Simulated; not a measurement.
## AlN (F-43m) under biaxial strain in the (001) plane

Wanted: the shifts of the zone-centre modes of AlN (F-43m) with strain.

Calculated with an electronic-structure code; DFT LDA, scalar-relativistic, plane waves, PAW; PAW set soft_1.

### Step 1. Set-up

The structure is cubic, space group F-43m (No. 216). Conventional cell: a = 4.368 Å, b = 4.368 Å, c = 4.368 Å, α = 90.00°, β = 90.00°, γ = 90.00°. Nearest to N lie 4 Al at 1.89 Å. Al has 4 N at 1.89 Å nearest. Farther neighbours and most contacts between anions are not listed.

### Step 2. Bringing the structure to rest

The cell and atoms are relaxed, since residual forces and stress would shift the frequencies.

input.yaml

```yaml
crystal:
  lattice:
    - [0.0, 2.1839935596, 2.1839935596]
    - [2.1839935596, 0.0, 2.1839935596]
    - [2.1839935596, 2.1839935596, 0.0]
  atoms:
    - { symbol: "N", position: [0.25, 0.25, 0.25] }
    - { symbol: Al, position: [0.0, 0.0, 0.0] }
kpoints:
  mp_grid: { grid: [10, 10, 10] }
hamiltonian:
  xc: lda
  pseudopotentials: { kind: paw, paw: { folder: soft_1 }, xc_functional: pbe }
scf:
  occupations: { method: gaussian, width: 0.02 }
output:
  forces: true
  stress: true
  eigenvalues: true
  write_density: true
  write_potential: true
  elf: true
  volumetric_format: npy
relax:
  adjacent_minimum: "off"
  f_tol: 0.005
  max_steps: 80
  cell: { stress_tol: 0.05 }
```

The run is started by

```
$ dft run input.yaml --threads 4 --pin off --max-ram 10240MiB --backend cpu --events-out ev --progress --plain --runs-dir out
```

Numbers of over 12 decimals in the logs are rounded to 6 here.

Log:

```text
Engine: dft, x86_64-unknown-linux-gnu
Pseudopotentials: kind: paw
Pseudopotential: N, paw, valence charge 5, recommended cutoff 420 eV (normal), soft_1/N.paw
Pseudopotential: Al, paw, valence charge 3, recommended cutoff 420 eV (normal), soft_1/Al.paw
Functional definition: SPW92
  exchange = slater_x
  correlation = pw_c
Crystal: 2 atoms, lattice volume = 20.835 Å³
Basis set: ecut = 420 eV, 411 PW (Γ)
Bands: 8, of which v1, the nominal top of the filled ones, is band 4 counted from 1 (3 counted from 0)
Symmetry: 24 space group operations
Space group: F-43m (ITA 216), of the structure as read, at distance tolerance 2.8e-5 Å
k-points: 47 of 1000 (time reversal used)
Non-local potential: N, projectors of the file, l = 0: 2, l = 1: 2, l = 2: 1
Non-local potential: Al, projectors of the file, l = 0: 2, l = 1: 2, l = 2: 1
PAW form: soft (Blöchl's): semilocal exchange-correlation on the pseudo side does not see the compensation charge
PAW frozen core: N, regenerated for the run's functional, and the local potential with it (the file was generated under x = pbe(κ = 0.804, μ = 0.219515), c = pbe(β = 0.066725))
PAW frozen core: Al, regenerated for the run's functional, and the local potential with it (the file was generated under x = pbe(κ = 0.804, μ = 0.219515), c = pbe(β = 0.066725))
PAW one-centre angular grid: N, 110 points (default); XC on 64 Gauss nodes
PAW one-centre angular grid: Al, 110 points (default); XC on 64 Gauss nodes
Initial density: superposition of atomic densities (chi_scale 0.1, normalization cell, long waves kept (reshape's long-wave potential 0.00 eV rms))
Initial wavefunctions: pseudopotential atomic-orbital guess
Functional: x = slater, c = lda
SCF iter   1: F=—  HF=-891.283016 eV  |F-HF|=—  |Δ(HF+E_count)|=         —  Δρ=1.34e-1  dr2=4.56e0  ethr=3.10e-3  ⟨swp⟩=4.6  Hψ=2749  notcnv=0
preconditioner: auto → none  [insulator: Δε(μ)=5.576 eV  Ē_g=16.419 eV  σ=0.020 eV  W_gap=1.00  n_scr=0 (ndim 8)  ℏωp=23.0 eV  f_vac=0.000  D(μ)=0.00/eV (n_scr^D=0)  ε∞_Penn≈3.0]
SCF iter   2: F=—  HF=-890.059086 eV  |F-HF|=—  |Δ(HF+E_count)|=    1.22e0  Δρ=7.75e-2  dr2=7.73e-1  ethr=3.10e-3  ⟨swp⟩=3.0  Hψ=1257  notcnv=0
SCF iter   3: F=—  HF=-889.827000 eV  |F-HF|=—  |Δ(HF+E_count)|=   2.32e-1  Δρ=2.20e-2  dr2=5.21e-2  ethr=3.10e-3  ⟨swp⟩=2.4  Hψ=907  notcnv=0
SCF iter   4: F=—  HF=-889.807046 eV  |F-HF|=—  |Δ(HF+E_count)|=   2.00e-2  Δρ=1.00e-3  dr2=7.65e-5  ethr=6.51e-4  ⟨swp⟩=2.0  Hψ=619  notcnv=0
SCF iter   5: F=—  HF=-889.807007 eV  |F-HF|=—  |Δ(HF+E_count)|=   3.96e-5  Δρ=2.82e-4  dr2=5.58e-6  ethr=9.56e-7  ⟨swp⟩=2.0  Hψ=556  notcnv=0
SCF iter   6: F=-889.807003 eV  HF=-889.807003 eV  |F-HF|=3.82e-8  |Δ(HF+E_count)|=   3.43e-6  Δρ=2.78e-5  dr2=7.66e-8  ethr=1.25e-9  ⟨swp⟩=5.2  Hψ=1937  notcnv=0
SCF 1 converged in 6 iterations: F = -889.807003 eV  dr2 = 7.66e-8
  greatest PAW one-centre occupation: 0.782 electrons in one spin orbital (limit 2), on the N atom at site 0 (counted from 0), in its partial waves of l = 0
relax step   1: F+E_penalty+E_count = -889.80700307 eV  Δ(F+E_penalty+E_count) = +0.000e0 eV  max|allowed force component| = 2.082e-16 eV/Å  Δτ_max = 0.0000 Å  P = -3.622 GPa  Ω = 20.835 Å³  (6 SCF iters, dr2 threshold 1.00e-7 eV, accepted)
Crystal: 2 atoms, lattice volume = 20.652 Å³
Initial density: handed on by an earlier stage of this run
Initial wavefunctions: those handed on with the density
iter 1 solved again at ethr=1.27e-5 eV; its pass at ethr=3.10e-3 eV (dr2=1.01e-3 eV) is discarded
SCF iter   1: F=—  HF=-889.810874 eV  |F-HF|=—  |Δ(HF+E_count)|=         —  Δρ=2.08e-3  dr2=1.02e-3  ethr=1.27e-5  ⟨swp⟩=1.0  Hψ=3045  notcnv=0
preconditioner: auto → none  [insulator: Δε(μ)=3.278 eV  Ē_g=15.313 eV  σ=0.020 eV  W_gap=1.00  n_scr=0 (ndim 8)  ℏωp=23.1 eV  f_vac=0.000  D(μ)=0.00/eV (n_scr^D=0)  ε∞_Penn≈3.3]
SCF iter   2: F=—  HF=-889.810604 eV  |F-HF|=—  |Δ(HF+E_count)|=   2.70e-4  Δρ=1.03e-3  dr2=1.56e-4  ethr=1.27e-5  ⟨swp⟩=2.2  Hψ=708  notcnv=0
SCF iter   3: F=—  HF=-889.810553 eV  |F-HF|=—  |Δ(HF+E_count)|=   5.08e-5  Δρ=1.91e-4  dr2=5.20e-6  ethr=1.96e-6  ⟨swp⟩=2.5  Hψ=541  notcnv=0
SCF iter   4: F=-889.810550 eV  HF=-889.810550 eV  |F-HF|=4.84e-9  |Δ(HF+E_count)|=   3.66e-6  Δρ=1.30e-5  dr2=1.68e-8  ethr=2.50e-9  ⟨swp⟩=5.3  Hψ=1956  notcnv=0
SCF 2 converged in 4 iterations: F = -889.810550 eV  dr2 = 1.68e-8
relax step   2: F+E_penalty+E_count = -889.81054970 eV  Δ(F+E_penalty+E_count) = -3.547e-3 eV  max|allowed force component| = 6.708e-17 eV/Å  Δτ_max = 0.0000 Å  P = -1.825 GPa  Ω = 20.652 Å³  energy of the carried Pulay correction = +4.296e-4 eV  (4 SCF iters, dr2 threshold 2.00e-7 eV, accepted)
Crystal: 2 atoms, lattice volume = 20.469 Å³
iter 1 solved again at ethr=1.31e-5 eV; its pass at ethr=3.10e-3 eV (dr2=1.05e-3 eV) is discarded
SCF iter   1: F=—  HF=-889.812339 eV  |F-HF|=—  |Δ(HF+E_count)|=         —  Δρ=2.13e-3  dr2=1.06e-3  ethr=1.31e-5  ⟨swp⟩=1.0  Hψ=3046  notcnv=0
preconditioner: auto → none  [insulator: Δε(μ)=3.282 eV  Ē_g=15.400 eV  σ=0.020 eV  W_gap=1.00  n_scr=0 (ndim 8)  ℏωp=23.2 eV  f_vac=0.000  D(μ)=0.00/eV (n_scr^D=0)  ε∞_Penn≈3.3]
SCF iter   2: F=—  HF=-889.812058 eV  |F-HF|=—  |Δ(HF+E_count)|=   2.81e-4  Δρ=1.03e-3  dr2=1.57e-4  ethr=1.31e-5  ⟨swp⟩=2.2  Hψ=709  notcnv=0
SCF iter   3: F=—  HF=-889.812006 eV  |F-HF|=—  |Δ(HF+E_count)|=   5.18e-5  Δρ=1.91e-4  dr2=5.13e-6  ethr=1.96e-6  ⟨swp⟩=2.5  Hψ=541  notcnv=0
SCF iter   4: F=-889.812002 eV  HF=-889.812002 eV  |F-HF|=4.49e-9  |Δ(HF+E_count)|=   3.74e-6  Δρ=1.31e-5  dr2=1.67e-8  ethr=2.50e-9  ⟨swp⟩=5.3  Hψ=1960  notcnv=0
SCF 3 converged in 4 iterations: F = -889.812002 eV  dr2 = 1.67e-8
  greatest PAW one-centre occupation: 0.783 electrons in one spin orbital (limit 2), on the N atom at site 0 (counted from 0), in its partial waves of l = 0
relax step   3: F+E_penalty+E_count = -889.81200247 eV  Δ(F+E_penalty+E_count) = -1.453e-3 eV  max|allowed force component| = 1.411e-16 eV/Å  Δτ_max = 0.0000 Å  P = +0.046 GPa  Ω = 20.469 Å³  energy of the carried Pulay correction = +8.618e-4 eV  (4 SCF iters, dr2 threshold 2.00e-7 eV, accepted)
Initial wavefunctions: pseudopotential atomic-orbital guess (no wavefunctions were taken with the density)
iter 1 solved again at ethr=5.11e-8 eV; its pass at ethr=3.10e-3 eV (dr2=4.09e-6 eV) is discarded
SCF iter   1: F=—  HF=-889.811239 eV  |F-HF|=—  |Δ(HF+E_count)|=         —  Δρ=9.01e-5  dr2=2.61e-7  ethr=5.11e-8  ⟨swp⟩=2.8  Hψ=3879  notcnv=0
preconditioner: auto → none  [insulator: Δε(μ)=3.249 eV  Ē_g=15.384 eV  σ=0.020 eV  W_gap=1.00  n_scr=0 (ndim 8)  ℏωp=23.2 eV  f_vac=0.000  D(μ)=0.00/eV (n_scr^D=0)  ε∞_Penn≈3.3]
SCF iter   2: F=—  HF=-889.811238 eV  |F-HF|=—  |Δ(HF+E_count)|=   3.58e-7  Δρ=4.23e-5  dr2=7.37e-8  ethr=3.27e-9  ⟨swp⟩=2.6  Hψ=545  notcnv=0
SCF iter   3: F=—  HF=-889.811238 eV  |F-HF|=—  |Δ(HF+E_count)|=   1.67e-8  Δρ=1.74e-5  dr2=1.33e-8  ethr=9.22e-10  ⟨swp⟩=2.1  Hψ=522  notcnv=0
SCF iter   4: F=—  HF=-889.811238 eV  |F-HF|=—  |Δ(HF+E_count)|=   1.31e-9  Δρ=1.19e-6  dr2=6.43e-11  ethr=1.67e-10  ⟨swp⟩=2.6  Hψ=555  notcnv=0
SCF iter   5: F=-889.811238 eV  HF=-889.811238 eV  |F-HF|=1.14e-13  |Δ(HF+E_count)|=  3.42e-11  Δρ=2.07e-8  dr2=4.18e-14  ethr=1.00e-12  ⟨swp⟩=4.6  Hψ=1172  notcnv=0
SCF 4 converged in 5 iterations: F = -889.811238 eV  dr2 = 4.18e-14
relax step   4: F+E_penalty+E_count = -889.81123831 eV  Δ(F+E_penalty+E_count) = +7.642e-4 eV  max|allowed force component| = 1.249e-16 eV/Å  Δτ_max = 0.0000 Å  P = -0.030 GPa  Ω = 20.469 Å³  stress off target by 3.00e-2 GPa  SCF on the basis re-selected at this cell (its energy is not comparable with the rows above)  (5 SCF iters)
basis re-selected at this cell: Δ(F+E_penalty+E_count) = +7.642e-4 eV, ΔP = -0.076 GPa vs the last step (what re-selecting the basis moved, of the pressure what is left beyond the Pulay correction that the steps carried, after the strain that the cell walked since its last selection, with what the two solves' SCF thresholds leave and, on support functions, any second-order correction that the steps lacked; it is no m [...]
SCF converged after 5 iterations
Free energy (F): -889.811238 eV
Harris-Foulkes:  -889.811238 eV  (|F-HF|=1.14e-13)
Internal energy: -889.811238 eV  (E = F + TS)
E sigma→0 (E₀):  -889.811238 eV
Fermi energy:    8.478880 eV
--- Per-component energies (eV) ---
  E_band       = 14.515823
  E_kinetic    = 156.772690
  E_local      = -208.064101  (includes V_loc(G=0)·N_el)
  E_nonlocal   = 46.757489
  E_hartree    = 75.724075
  E_xc         = -98.120220
  E_vxc        = -106.821847  (∫ρ·V_xc dr)
  E_paw        = -564.659863  (= ΣΔE_a)
  E_vpaw       = -25.577448  (= ΣTr[D̂ρ^β])
  E_aug_tail   = 0.000892  (compensation charges beyond the density's cutoff)
  E_ewald      = -298.357962
  E_core_change = 0.135761  (= ΣΔE_core)
  E_smearing   = -0.000000  (= −TS)
  E_closure    = -0.000000  (closes the sum)
  Σ components = -889.811238   (vs F -889.811238, Δ=0.00e0)
--- Forces (eV/Å), atoms counted from 1 ---
  atom   1  N      0.00000000     0.00000000     0.00000000
  atom   2  Al    -0.00000000    -0.00000000    -0.00000000
  max |Σ_I F_I| component: 1.20e-16 eV/Å
--- Stress (GPa, compression-positive) ---
       -0.030010       0.000000       0.000000
        0.000000      -0.030010       0.000000
       -0.000000       0.000000      -0.030010
  P = ⅓ Tr σ = -0.0300 GPa (-0.300 kbar)
--- Band table (eV; the first three rows and the last of 47) ---
  k-point 0: bands = ["-8.0597", "6.8541", "6.8541", "6.8541", "11.2398", "19.3829", "19.3829", "19.3829"]
  k-point 1: bands = ["-7.9074", "6.0497", "6.8021", "6.8021", "11.8803", "19.0001", "19.5163", "19.5163"]
  k-point 2: bands = ["-7.4729", "4.4316", "6.6725", "6.6725", "12.9745", "18.2132", "19.4350", "19.4350"]
  k-point 46: bands = ["-5.1632", "2.7055", "3.6905", "4.1736", "12.5314", "17.6548", "19.2552", "19.5180"]
--- Relaxed structure (3 steps of the walk, 3 accepted, 1 SCFs on fresh bases) ---
  F+E_penalty+E_count = -889.81123831 eV   max|allowed force component| = 1.249e-16 eV/Å   (the final SCF, on the basis selected at the relaxed cell)
  cell:  # Å, volume = 20.4692 Å³
    - [0, 2.171151, 2.171151]
    - [2.171151, 0, 2.171151]
    - [2.171151, 2.171151, 0]
  atoms:
    - { symbol: N, position: [0.250000, 0.250000, 0.250000] }
    - { symbol: Al, position: [0, 0, 0] }
```

Run time: 0.99 s. Hardware: 4 threads of Intel Xeon Platinum 8559C (Emerald Rapids), shared host; peak memory 0.36 GiB.

Step by step:

| step | energy less that of the first step (eV) | largest force component (eV/Å) | pressure (GPa) | volume (Å³) |
| --- | --- | --- | --- | --- |
| 1 | 0.0000 | 0.0000 | -3.62 | 20.83 |
| 2 | -0.0035 | 0.0000 | -1.82 | 20.65 |
| 3 | -0.0050 | 0.0000 | 0.05 | 20.47 |
| 4* | -0.0042 | 0.0000 | -0.03 | 20.47 |

Relaxation steps marked * repeat the geometry before them on a plane-wave basis chosen anew for their cell, so energy and pressure can jump there.

Forces are held to the 24 operations that the run works with; a distortion that breaks them can't arise in this run.

| conventional cell, symmetrised | before | after | change |
| --- | --- | --- | --- |
| a (Å) | 4.368 | 4.342 | -0.6 % |
| b (Å) | 4.368 | 4.342 | -0.6 % |
| c (Å) | 4.368 | 4.342 | -0.6 % |
| volume (Å³/atom) | 10.42 | 10.23 | -1.8 % |

Final coordinates:

```xyz
2
Lattice="0.0000 2.1712 2.1712 2.1712 0.0000 2.1712 2.1712 2.1712 0.0000" Properties=species:S:1:pos:R:3 pbc="T T T"
N     1.0856    1.0856    1.0856
Al    0.0000    0.0000    0.0000
```

This step gave:

| Property | Result |
| --- | --- |
| pressure | -0.03001 GPa |
| gap on the k-mesh | 3.250 eV |
| volume per atom | 10.23 Å³ |

ELF in the ac plane of a cell with a along [110], b along [-110] and c along [001] of the cube at fractional y = 0.500, with atoms of N and Al within 0.2 Å of it. It is the smooth field of the valence electrons, not physical close to the nuclei.

Ten even steps from '0' (0.03) to '9' (0.86), each cell a mean:
```
32000002331000013
00000000000000000
00111110000111100
00111110001111110
11000001111000011
65201025664000046
99710179998400499
79940599789812898
28952697259833895
48841488468622686
88620268887400478
86200036874100147
```
Columns run along a (6.1 Å), rows up along c (4.3 Å), edges of the conventional cell, whose origin can differ from the input's. Atoms in or near the plane, at fractional coordinates: N at (0.50, 0.25), N at (0.00, 0.25), Al at (0.75, 0.50), Al at (0.25, 0.50).

Electrostatic potential energy in the ac plane of a cell with a along [110], b along [-110] and c along [001] of the cube at fractional y = 0.500, with atoms of N and Al within 0.2 Å of it. With pseudopotentials it is smooth inside the atoms' cores, unlike the true potential.

Ten even steps from '0' (-40 eV) to '9' (13 eV), each cell a mean:
```
99999999999999999
99999999999999999
99998999999988999
99876789998766789
98668668997677679
98689868997799779
88689768887699678
25766675237666663
02787872005877850
03899983016999961
57999997569999986
99999999999999999
```
Columns run along a (6.1 Å; values clipped at the 3rd and 97th percentile), rows up along c (4.3 Å), edges of the conventional cell, whose origin can differ from the input's. Atoms in or near the plane, at fractional coordinates: N at (0.50, 0.25), N at (0.00, 0.25), Al at (0.75, 0.50), Al at (0.25, 0.50).

Valence density in the ac plane of a cell with a along [110], b along [-110] and c along [001] of the cube at fractional y = 0.500, with atoms of N and Al within 0.2 Å of it. It is the smooth field of the valence electrons, not physical close to the nuclei.

Values in e/Å³, 7 rows by 16 columns, each cell a mean:
```
0.1 0.1 0.1 0.1 0.1 0.1 0.1 0.1 0.1 0.1 0.1 0.1 0.1 0.1 0.1 0.1
0.1 0.1 0.1 0.1 0.2 0.1 0.1 0.1 0.1 0.1 0.1 0.1 0.2 0.1 0.1 0.1
0.1 0.1 0.1 0.1 0.1 0.1 0.1 0.1 0.1 0.1 0.1 0.1 0.1 0.1 0.1 0.1
0.5 0.4 0.2 0.1 0.1 0.2 0.4 0.5 0.5 0.4 0.2 0.1 0.1 0.2 0.4 0.5
2.7 1.7 0.6 0.2 0.2 0.4 1.2 2.4 2.7 1.7 0.6 0.2 0.2 0.4 1.2 2.4
3.1 1.9 0.6 0.2 0.1 0.3 1.2 2.8 3.1 1.9 0.6 0.2 0.1 0.3 1.2 2.8
0.8 0.5 0.2 0.1 0.1 0.1 0.3 0.7 0.8 0.5 0.2 0.1 0.1 0.1 0.3 0.7
```
Columns run along a (6.1 Å), rows up along c (4.3 Å), edges of the conventional cell, whose origin can differ from the input's. Atoms in or near the plane, at fractional coordinates: N at (0.50, 0.25), N at (0.00, 0.25), Al at (0.75, 0.50), Al at (0.25, 0.50).

In this step the volume went from 10.42 to 10.23 Å³/atom.

### Step 3. Tight relaxation

Phonons need small forces and stress, so the relaxation is finished with tight tolerances on 12×12×12 k points.

input.yaml

```yaml
crystal:
  lattice:
    - [0.0, 2.1711512261, 2.1711512261]
    - [2.1711512261, 0.0, 2.1711512261]
    - [2.1711512261, 2.1711512261, 0.0]
  atoms:
    - { symbol: "N", position: [0.25, 0.25, 0.25] }
    - { symbol: Al, position: [0.0, 0.0, 0.0] }
kpoints:
  mp_grid: { grid: [12, 12, 12] }
hamiltonian:
  xc: lda
  pseudopotentials: { kind: paw, paw: { folder: soft_1 }, xc_functional: pbe }
scf:
  occupations: { method: fixed }
output:
  forces: true
  stress: true
  eigenvalues: true
relax:
  adjacent_minimum: "off"
  f_tol: 0.001
  max_steps: 60
  cell: { stress_tol: 0.01 }
```

Log:

```text
[...]
Crystal: 2 atoms, lattice volume = 20.469 Å³
Basis set: ecut = 420 eV, 411 PW (Γ)
Bands: 8, of which v1, the nominal top of the filled ones, is band 4 counted from 1 (3 counted from 0)
Symmetry: 24 space group operations
[...]
k-points: 72 of 1728 (time reversal used)
[...]
-0.000000       0.000000       0.000880
  P = ⅓ Tr σ = 0.0009 GPa (0.009 kbar)
--- Band table (eV; the first three rows and the last of 72) ---
[...]
--- Relaxed structure (3 steps of the walk, 3 accepted, 1 SCFs on fresh bases) ---
[...]
cell:  # Å, volume = 20.4662 Å³
    - [0, 2.171045, 2.171045]
    - [2.171045, 0, 2.171045]
    - [2.171045, 2.171045, 0]
  atoms:
    - { symbol: N, position: [0.25, 0.25, 0.25] }
    - { symbol: Al, position: [0, 0, 0] }
[key lines of the parts left out:]
SCF converged after 4 iterations
Free energy (F): -889.811233 eV
Fermi energy:    6.855612 eV
```

Elapsed: 1.1 s, on 4 threads; peak memory 0.36 GiB.

Little changed from the start: no atom moved by 0.005 Å and no cell edge by 0.1 %.

This step gave:

```yaml
pressure: 8.80e-4 GPa
```

The forces vanish by symmetry and the pressure is 0.001 GPa, within the tolerances set. The cell now holds 10.23 Å³/atom.

(Continued in part 2 of 3.)

[Logs are printed without paths, hosts, clocks, repeated set-up lines and the standing remarks that a program may print on its own settings, such as how far it seeks lower states.]

[Hosts, paths, dates, database ids (printed as entryN), source tags and the programs' standing remarks are cut or masked in the printed files.]
